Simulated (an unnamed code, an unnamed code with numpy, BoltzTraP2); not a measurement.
# Be2C: band edges, effective masses and transport, part 2 of 2

Wanted: the gap, valleys, effective masses and constant-relaxation-time transport of Be2C.

unnamed code; DFT LDA, scalar-relativistic, plane waves, PAW.

So far, gap on the ground-state mesh (eV): 1.18 in steps 2, 4 and 5.

The database entry behind the starting cell differs from later determinations by our own check (0.1 to 0.3 % short, probably kX units), so it need not match the best structure at ambient conditions.

## Step 6: Transport from the interpolated bands

The bands are interpolated by star functions and summed on a fine mesh. With rigid bands and one relaxation time τ, the Seebeck coefficient is free of τ and the conductivities scale with it.

This step: DFT LDA, scalar-relativistic, plane waves, PAW (unnamed code with numpy post-processing).

This step gave:

```yaml
hole_density_of_states_mass_at_300_k: 1.19 m_e, all valleys
electron_density_of_states_mass_at_300_k: 0.712 m_e, all valleys; rough where light
gap_used: 1.185 eV
```

Rigid bands, constant relaxation time; rows that the mesh does not resolve are left out; x, y and z agree. Transport, by row, the first 40 of 47 rows:

| T (K) | doping (cm^-3, + holes) | mu - E_VBM (eV) | S x (uV/K) | sigma/tau x (1/(Ω m s)) | kappa_e/tau x (W/(m K s)) | S² sigma/tau x (W/(m K² s)) | R_H, B along z (cm³/C) | Lorenz number (1e-8 V²/K²) | conductivity mass (m_e) | minority/majority carriers | mean S with tau ~ 1/DOS (uV/K) |
| --- | --- | --- | --- | --- | --- | --- | --- | --- | --- | --- | --- |
| 300 | -1.00e21 | 1.673 | -21.8 | 8.15e19 | 5.93e14 | 3.87e10 | -0.00581 | 2.43 | 0.346 | 2.50e-30 | -10.8 |
| 300 | -3.00e20 | 1.408 | -47.2 | 2.63e19 | 1.84e14 | 5.86e10 | -0.0192 | 2.33 | 0.322 | 2.40e-25 | -30 |
| 300 | -1.00e20 | 1.289 | -92.6 | 9.02e18 | 5.86e13 | 7.73e10 | -0.0575 | 2.17 | 0.312 | 7.10e-23 | -63.7 |
| 300 | -1.00e19 | 1.18 | -254.9 | 9.15e17 | 5.20e12 | 5.95e10 | -0.575 | 1.89 | 0.308 | 4.80e-20 | -213 |
| 300 | -3.00e18 | 1.145 | -355.3 | 2.75e17 | 1.53e12 | 3.47e10 | -1.92 | 1.86 | 0.308 | 6.30e-19 | -311.5 |
| 300 | -1.00e18 | 1.115 | -449 | 9.16e16 | 5.08e11 | 1.85e10 | -5.75 | 1.85 | 0.307 | 5.90e-18 | -404.5 |
| 300 | -1.00e17 | 1.055 | -646.9 | 9.17e15 | 5.06e10 | 3.84e9 | -57.4 | 1.84 | 0.307 | 6.10e-16 | -602.2 |
| 300 | 1.00e17 | 0.1495 | 745.2 | 7.79e15 | 4.55e10 | 4.33e9 | 63.2 | 1.95 | 0.362 | 6.10e-16 | 652.1 |
| 300 | 1.00e18 | 0.0898 | 547.1 | 7.80e16 | 4.55e11 | 2.33e10 | 6.32 | 1.94 | 0.361 | 6.00e-18 | 454.3 |
| 300 | 3.00e18 | 0.0609 | 453.1 | 2.34e17 | 1.36e12 | 4.80e10 | 2.1 | 1.94 | 0.361 | 6.60e-19 | 360.9 |
| 300 | 1.00e19 | 0.0283 | 351.5 | 7.80e17 | 4.50e12 | 9.65e10 | 0.629 | 1.92 | 0.361 | 5.60e-20 | 261.7 |
| 300 | 3.00e19 | -0.004 | 262.5 | 2.34e18 | 1.32e13 | 1.61e11 | 0.208 | 1.88 | 0.362 | 5.30e-21 | 180.7 |
| 300 | 1.00e20 | -0.0463 | 171.5 | 7.60e18 | 4.18e13 | 2.23e11 | 0.0614 | 1.83 | 0.371 | 3.10e-22 | 119.2 |
| 300 | 3.00e20 | -0.1029 | 95 | 2.14e19 | 1.27e14 | 1.93e11 | 0.0192 | 1.97 | 0.395 | 1.20e-23 | 77.7 |
| 300 | 1.00e21 | -0.2352 | 39.6 | 6.29e19 | 4.44e14 | 9.89e10 | 0.00472 | 2.35 | 0.448 | 2.10e-26 | 22.3 |
| 600 | -1.00e21 | 1.669 | -43.1 | 8.12e19 | 1.15e15 | 1.51e11 | -0.0058 | 2.35 | 0.347 | 1.10e-15 | -24.2 |
| 600 | -3.00e20 | 1.399 | -90 | 2.60e19 | 3.39e14 | 2.11e11 | -0.0192 | 2.17 | 0.325 | 6.90e-13 | -60.9 |
| 600 | -1.00e20 | 1.269 | -158 | 8.89e18 | 1.06e14 | 2.22e11 | -0.0576 | 1.99 | 0.317 | 2.60e-11 | -119.5 |
| 600 | -3.00e19 | 1.179 | -250.3 | 2.69e18 | 3.05e13 | 1.69e11 | -0.192 | 1.89 | 0.314 | 4.90e-10 | -206.4 |
| 600 | -1.00e19 | 1.114 | -341.5 | 9.00e17 | 1.00e13 | 1.05e11 | -0.576 | 1.85 | 0.313 | 5.20e-9 | -295.7 |
| 600 | -3.00e18 | 1.049 | -443.9 | 2.70e17 | 2.99e12 | 5.33e10 | -1.92 | 1.84 | 0.313 | 6.10e-8 | -397.5 |
| 600 | -1.00e18 | 0.9909 | -538.2 | 9.01e16 | 9.94e11 | 2.61e10 | -5.76 | 1.84 | 0.313 | 5.60e-7 | -491.6 |
| 600 | -1.00e17 | 0.8715 | -736.4 | 9.02e15 | 1.01e11 | 4.89e9 | -57.6 | 1.86 | 0.313 | 5.60e-5 | -689.8 |
| 600 | 1.00e17 | 0.3655 | 833.2 | 7.19e15 | 7.29e10 | 4.99e9 | 58.4 | 1.69 | 0.392 | 5.60e-5 | 776.2 |
| 600 | 1.00e18 | 0.2464 | 635 | 7.19e16 | 7.11e11 | 2.90e10 | 5.84 | 1.65 | 0.392 | 5.60e-7 | 578.4 |
| 600 | 3.00e18 | 0.1893 | 540.5 | 2.16e17 | 2.13e12 | 6.29e10 | 1.95 | 1.65 | 0.392 | 6.20e-8 | 484.2 |
| 600 | 1.00e19 | 0.1262 | 437.1 | 7.17e17 | 7.11e12 | 1.37e11 | 0.583 | 1.65 | 0.393 | 5.50e-9 | 382 |
| 600 | 3.00e19 | 0.0671 | 343.4 | 2.14e18 | 2.14e13 | 2.53e11 | 0.193 | 1.66 | 0.394 | 5.80e-10 | 291.3 |
| 600 | 1.00e20 | -0.0034 | 242.9 | 7.04e18 | 7.17e13 | 4.16e11 | 0.0571 | 1.7 | 0.4 | 4.50e-11 | 199.4 |
| 600 | 3.00e20 | -0.0834 | 155.9 | 2.04e19 | 2.23e14 | 4.95e11 | 0.0181 | 1.82 | 0.415 | 3.20e-12 | 124.7 |
| 600 | 1.00e21 | -0.2267 | 79.1 | 6.18e19 | 8.01e14 | 3.87e11 | 0.00484 | 2.16 | 0.456 | 6.00e-14 | 52 |
| 900 | -1.00e21 | 1.661 | -63.8 | 8.07e19 | 1.65e15 | 3.29e11 | -0.00581 | 2.27 | 0.349 | 1.20e-10 | -37.8 |
| 900 | -3.00e20 | 1.383 | -125.7 | 2.57e19 | 4.76e14 | 4.06e11 | -0.0193 | 2.06 | 0.329 | 1.40e-8 | -89.6 |
| 900 | -1.00e20 | 1.236 | -203.6 | 8.76e18 | 1.52e14 | 3.63e11 | -0.0577 | 1.92 | 0.322 | 2.80e-7 | -160.9 |
| 900 | -3.00e19 | 1.119 | -300.7 | 2.65e18 | 4.43e13 | 2.39e11 | -0.192 | 1.86 | 0.319 | 4.20e-6 | -254.7 |
| 900 | -1.00e19 | 1.027 | -393.4 | 8.85e17 | 1.47e13 | 1.37e11 | -0.577 | 1.85 | 0.319 | 4.10e-5 | -346.3 |
| 900 | -3.00e18 | 0.9316 | -495.8 | 2.66e17 | 4.64e12 | 6.53e10 | -1.92 | 1.94 | 0.318 | 4.70e-4 | -448.7 |
| 900 | -1.00e18 | 0.846 | -584.9 | 8.92e16 | 2.25e12 | 3.05e10 | -5.69 | 2.81 | 0.317 | 0.0043 | -541.2 |
| 900 | -1.00e17 | 0.6886 | -490.8 | 1.39e16 | 5.28e12 | 3.35e9 | -26.7 | 42.1 | - | 0.25 | -624 |
| 900 | 1.00e17 | 0.5796 | 432.3 | 1.18e16 | 6.13e12 | 2.21e9 | 13.3 | 57.7 | - | 0.25 | -15.1 |

Mean of the diagonal. Table of Seebeck coefficient by p-type doping:

| p-type doping (cm^-3) | 300 K (μV/K) | 600 K (μV/K) | 900 K (μV/K) |
| --- | --- | --- | --- |
| 1.0e17 | 745 | 833 | 432 |
| 1.0e18 | 547 | 635 | 673 |
| 3.0e18 | 453 | 540 | 587 |
| 1.0e19 | 352 | 437 | 485 |
| 3.0e19 | 262 | 343 | 391 |
| 1.0e20 | 172 | 243 | 289 |
| 3.0e20 | 95 | 156 | 199 |
| 1.0e21 | 39.6 | 79.1 | 113 |

The density of states has structure finer than the step of the table below, so its rows give means over 0.1 eV, whole bins alone (the curve runs from -1.5 to 2.68 eV). Peaks (eV: height): -1.36: 0.491.

Table of density of states by energy, zero at the valence-band maximum; means over each step:

energy (eV), density of states (states/eV/cell) and a bar:
```
     -1.4      0.457 ##############################
     -1.3      0.424 ############################
     -1.2      0.391 ##########################
     -1.1      0.358 ########################
     -1.0      0.328 ######################
     -0.9      0.302 ####################
     -0.8      0.277 ##################
     -0.7      0.250 ################
     -0.6      0.224 ###############
     -0.5      0.201 #############
     -0.4      0.179 ############
     -0.3      0.148 ##########
     -0.2      0.115 ########
     -0.1      0.091 ######
      0.0      0.012 #
      0.1      0.000 
      0.2      0.000 
      0.3      0.000 
      0.4      0.000 
      0.5      0.000 
      0.6      0.000 
      0.7      0.000 
      0.8      0.000 
      0.9      0.000 
      1.0      0.000 
      1.1      0.000 
      1.2      0.010 #
      1.3      0.029 ##
      1.4      0.040 ###
      1.5      0.051 ###
      1.6      0.058 ####
      1.7      0.068 ####
      1.8      0.075 #####
      1.9      0.085 ######
      2.0      0.094 ######
      2.1      0.104 #######
      2.2      0.111 #######
      2.3      0.119 ########
      2.4      0.128 ########
      2.5      0.139 #########
      2.6      0.148 ##########
```

The hot, lightly doped rows show conduction by both carriers. Its onset is set by the gap, which a semilocal level does not get right.

Settings: bands on 22×22×22 points, 2036 star functions (5 a point), sums on 120×120×120; no shift of the gap.

The thermal density-of-states mass of electrons, 0.71 mₑ, agrees with 0.70 mₑ from the curvature and the valley count.

## Step 7: BoltzTraP2

BoltzTraP2 reads the same dense bands, as an independent check.

This step: DFT LDA, scalar-relativistic, plane waves, PAW; rigid bands, constant relaxation time (BoltzTraP2 26.3.1).

The run is started by

```console
btp2 -vv -n 2 interpolate -m 5 -e -0.1 -E 0.1 boltztrap.boltztrap
btp2 -vv -n 2 integrate interpolation.bt2 200:900:200
```

Numbers of over 12 decimals in the logs are rounded to 6 here.

The log of the run:

```text
[... loader messages cut ...]
INFO    │ successfully loaded a VASP calculation
INFO    │ Fermi energy: 0.365563
INFO    │ Number of independent second-order linear response tensors: 1
INFO    │ Nvalence (before BANDANA) = 8.0
INFO    │ BANDANA output
INFO    │ 1 0.024722 0.343791 True
INFO    │ 2 0.112448 0.343791 True
INFO    │ 3 0.133540 0.343791 True
INFO    │ 4 0.387336 0.559572 True
INFO    │ Nvalence (after BANDANA chops off low and high lying bands) = 6.0
INFO    │ there are 328 irreducible k points in the input
INFO    │ 1640 irreducible k points have been requested
INFO    │ 48 unique rotations
INFO    │ 78720 total k points in the sphere
INFO    │ 1921 irreducible k points have been generated
INFO    │ the interpolation took 0.848 s
INFO    │ about to save the results to <dir>
INFO    │ saving the results took 0.0884 s
INFO    │ successfully loaded a BT2 calculation
INFO    │ Fermi energy: 0.365563
INFO    │ sucessfully loaded interpolation.bt2
INFO    │ rebuilding the bands took 0.711 s
INFO    │ computing the DOS took 0.41 s
INFO    │ smoothing the DOS took 0.00101 s
INFO    │ Temperatures: [200. 400. 600. 800.]
INFO    │ Fermi level from DFT: 0.365563
INFO    │ Refined Fermi level: 0.365620
INFO    │ Intrinsic chemical potential for each T: [0.3656204 0.3656204 0.3656204 0.3656204]
INFO    │ Chemical potentials: [0.04820844 0.04852506 0.04884168 ... 0.53897007 0.53928669 0.53960331]
INFO    │ computing the FD moments took 0.853 s
INFO    │ trace output file: interpolation.trace
INFO    │ conductivity/seebeck output file: interpolation.condtens
INFO    │ Hall coefficient output file: interpolation.halltens
INFO    │ JSON output file: interpolation.btj
```

Run time: 7 s. Hardware: 2 threads of Arm Neoverse V2, shared host; peak memory 0.48 GiB; 7.7 s of CPU time.

Resolved: 1.6 or more steps of the interpolation mesh to the thermal or Fermi wavevector, and some 400 points in the thermal shell; interpolated between the rows of .condtens and .halltens to the stated doping; x, y and z agree. Transport, by row, the first 40 of 48 rows:

| T (K) | doping (cm^-3, + holes) | mu - E_VBM (eV) | S x (uV/K) | sigma/tau x (1/(Ω m s)) | kappa_e/tau x (W/(m K s)) | R_H xyz, B along z (cm³/C) | resolved by the mesh |
| --- | --- | --- | --- | --- | --- | --- | --- |
| 200 | -1.00e21 | 1.672 | -2.5 | 8.21e19 | 4.08e14 | -0.00571 | no |
| 200 | -3.00e20 | 1.408 | -22 | 2.62e19 | 1.24e14 | -0.0193 | no |
| 200 | -1.00e20 | 1.291 | -56.1 | 9.14e18 | 4.11e13 | -0.0567 | no |
| 200 | -3.00e19 | 1.228 | -131.6 | 2.73e18 | 1.17e13 | -0.193 | no |
| 200 | -1.00e19 | 1.195 | -207.2 | 9.23e17 | 3.62e12 | -0.571 | no |
| 200 | -1.00e18 | 1.148 | -404.3 | 8.73e16 | 3.20e11 | -6.04 | no |
| 200 | 1.00e18 | 0.0466 | 489.9 | 7.57e16 | 3.30e11 | 6.48 | no |
| 200 | 1.00e19 | 0.0032 | 293.2 | 7.98e17 | 3.49e12 | 0.627 | no |
| 200 | 3.00e19 | -0.0218 | 208.2 | 2.47e18 | 1.07e13 | 0.205 | no |
| 200 | 1.00e20 | -0.0563 | 135.2 | 7.81e18 | 3.30e13 | 0.062 | no |
| 200 | 3.00e20 | -0.1056 | 66.1 | 2.25e19 | 8.69e13 | 0.02 | no |
| 200 | 1.00e21 | -0.2369 | 30.8 | 6.82e19 | 2.87e14 | 0.00427 | no |
| 400 | -1.00e21 | 1.672 | -25.4 | 8.18e19 | 7.74e14 | -0.00577 | no |
| 400 | -3.00e20 | 1.405 | -60.9 | 2.60e19 | 2.42e14 | -0.0194 | no |
| 400 | -1.00e20 | 1.283 | -116.1 | 8.98e18 | 7.53e13 | -0.0575 | no |
| 400 | -3.00e19 | 1.208 | -202.3 | 2.74e18 | 2.08e13 | -0.191 | no |
| 400 | -1.00e19 | 1.16 | -291.4 | 9.13e17 | 6.74e12 | -0.573 | no |
| 400 | -1.00e18 | 1.076 | -487.5 | 9.09e16 | 6.60e11 | -5.76 | no |
| 400 | 1.00e18 | 0.1386 | 586.6 | 7.60e16 | 5.28e11 | 6.07 | no |
| 400 | 1.00e19 | 0.0578 | 389.3 | 7.60e17 | 5.28e12 | 0.606 | no |
| 400 | 3.00e19 | 0.0168 | 297 | 2.27e18 | 1.58e13 | 0.201 | no |
| 400 | 1.00e20 | -0.0345 | 200.1 | 7.44e18 | 5.18e13 | 0.0595 | no |
| 400 | 3.00e20 | -0.0985 | 117 | 2.12e19 | 1.61e14 | 0.0188 | no |
| 400 | 1.00e21 | -0.2329 | 53.1 | 6.38e19 | 5.58e14 | 0.00471 | no |
| 600 | -1.00e21 | 1.669 | -42.4 | 8.11e19 | 1.14e15 | -0.00582 | no |
| 600 | -3.00e20 | 1.399 | -90 | 2.59e19 | 3.40e14 | -0.0193 | no |
| 600 | -1.00e20 | 1.268 | -157.4 | 8.89e18 | 1.06e14 | -0.0576 | no |
| 600 | -3.00e19 | 1.178 | -250 | 2.70e18 | 3.04e13 | -0.191 | no |
| 600 | -1.00e19 | 1.113 | -341.5 | 9.02e17 | 9.94e12 | -0.575 | no |
| 600 | -1.00e18 | 0.99 | -538.4 | 9.02e16 | 9.83e11 | -5.75 | no |
| 600 | 1.00e18 | 0.2462 | 635 | 7.22e16 | 7.11e11 | 5.8 | yes |
| 600 | 1.00e19 | 0.126 | 437.1 | 7.21e17 | 7.12e12 | 0.579 | yes |
| 600 | 3.00e19 | 0.0668 | 343.4 | 2.15e18 | 2.14e13 | 0.192 | yes |
| 600 | 1.00e20 | -0.0036 | 242.7 | 7.08e18 | 7.20e13 | 0.0568 | yes |
| 600 | 3.00e20 | -0.0835 | 155.8 | 2.04e19 | 2.24e14 | 0.0181 | no |
| 600 | 1.00e21 | -0.2265 | 78.6 | 6.21e19 | 7.95e14 | 0.00482 | no |
| 800 | -1.00e21 | 1.664 | -56.9 | 8.07e19 | 1.48e15 | -0.00582 | yes |
| 800 | -3.00e20 | 1.388 | -114.5 | 2.58e19 | 4.31e14 | -0.0193 | no |
| 800 | -1.00e20 | 1.247 | -189.5 | 8.80e18 | 1.37e14 | -0.0577 | yes |
| 800 | -3.00e19 | 1.14 | -285.5 | 2.66e18 | 3.97e13 | -0.192 | yes |

Where its mesh resolves the carriers it lies within 1 µV/K of the own sums, in the mean over directions.

## Step 8: Transport again, with the gap or the interpolation changed

Another number of star functions tests whether the interpolation has settled.

This step: DFT LDA, scalar-relativistic, plane waves, PAW (unnamed code with numpy post-processing).

Numbers from this step:

- hole density-of-states mass at 300 K: 1.21 m_e, all valleys
- electron density-of-states mass at 300 K: 0.747 m_e, all valleys; rough where light

Mean of the diagonal. Seebeck coefficient against n-type doping:

| n-type doping (cm^-3) | 300 K (μV/K) | 600 K (μV/K) | 900 K (μV/K) |
| --- | --- | --- | --- |
| 1.0e17 | - | -734 | -482 |
| 1.0e18 | - | -536 | -582 |
| 3.0e18 | - | -441 | -494 |
| 1.0e19 | - | -339 | -391 |
| 3.0e19 | - | -248 | -299 |
| 1.0e20 | - | - | -202 |
| 3.0e20 | - | -89.4 | -125 |
| 1.0e21 | -24.9 | -43.5 | -64.1 |

Mean of the diagonal. The Seebeck coefficient by p-type doping:

| p-type doping (cm^-3) | 300 K (μV/K) | 600 K (μV/K) | 900 K (μV/K) |
| --- | --- | --- | --- |
| 1.0e17 | - | 833 | 432 |
| 1.0e18 | - | 635 | 672 |
| 3.0e18 | - | 541 | 587 |
| 1.0e19 | - | 437 | 484 |
| 3.0e19 | - | 343 | 390 |
| 1.0e20 | - | 243 | 288 |
| 3.0e20 | - | 156 | 198 |
| 1.0e21 | 42.7 | 78.8 | 112 |

The hot, lightly doped rows show conduction by both carriers. Its onset is set by the gap, which a semilocal level does not get right.

Settings: bands on 22×22×22 points, 452 star functions (1 a point), sums on 77×77×77; no shift of the gap.

For p-type 1e18 cm⁻³ at 900 K the Seebeck coefficient goes from 673 to 672 µV/K.

## Step 9: Results

```json
{"gap": "1.185 eV, indirect", "valence-band maximum": "Γ", "conduction-band minimum": "X", "electron masses (mₑ)": "0.235, 0.235, 0.703", "electron valleys": "3", "hole masses along [100], from the top branch down (mₑ)": "0.43, 0.257, 0.257", "hole masses along [111], from the top branch down (mₑ)": "0.674, 0.674, 0.14", "Seebeck coefficient at 300 K, n-type 1e19 cm⁻³ (x, y, z)": "-255, -255, -255 µV/K", "Seebeck coefficient at 300 K, p-type 1e19 cm⁻³ (x, y, z)": "352, 352, 352 µV/K"}
```

In words: Be2C has an indirect gap of 1.18 eV at this level, from Γ to X, with conductivity masses of 0.30 mₑ (from the curvature) for electrons and 0.36 mₑ (thermal average) for holes. The conduction valley is anisotropic: its heaviest mass is 3.0 times its lightest. The valence top is 3-fold degenerate, so holes have several branches whose masses depend on direction. At 1e20 cm⁻³ and 300 K the power factor over τ is larger for holes, by a factor of 2.9; equal relaxation times are assumed, which favours heavy bands. At low doping and high temperature, carriers excited across this gap cut the Seebeck coefficient and raise the Lorenz number. BoltzTraP2 and the finer own interpolation differ by 0 µV/K in the median over 4 shared points, 0 at most. Between 1e17 and 1e18 cm⁻³ the Seebeck coefficient of holes falls by 198 µV/K, the (k/e) ln 10 = 198 µV/K a decade of a non-degenerate gas. The Lorenz number goes from 1.95 there (1.86 for one parabolic band at constant τ) to 2.35 at 1e21 cm⁻³, near the degenerate limit of 2.44, in 1e-8 V²/K². Semilocal functionals usually give gaps that are too small, and light masses that are too light along with them. The cell is held at the given size, where this functional leaves a pressure of -8.7 GPa; gaps, masses and elastic constants belong to that cell. Without spin–orbit coupling the valence top is threefold; the coupling would split off one band and change the heavy-hole masses.

[Launcher and loader lines and one remark on files are left out of these logs.]

[Logs are printed without paths, hosts, clocks, repeated set-up lines and the standing remarks that a program may print on its own settings, such as how far it seeks lower states.]

[Hosts, paths, dates, database ids (printed as entryN), source tags and the programs' standing remarks are cut or masked in the printed files.]
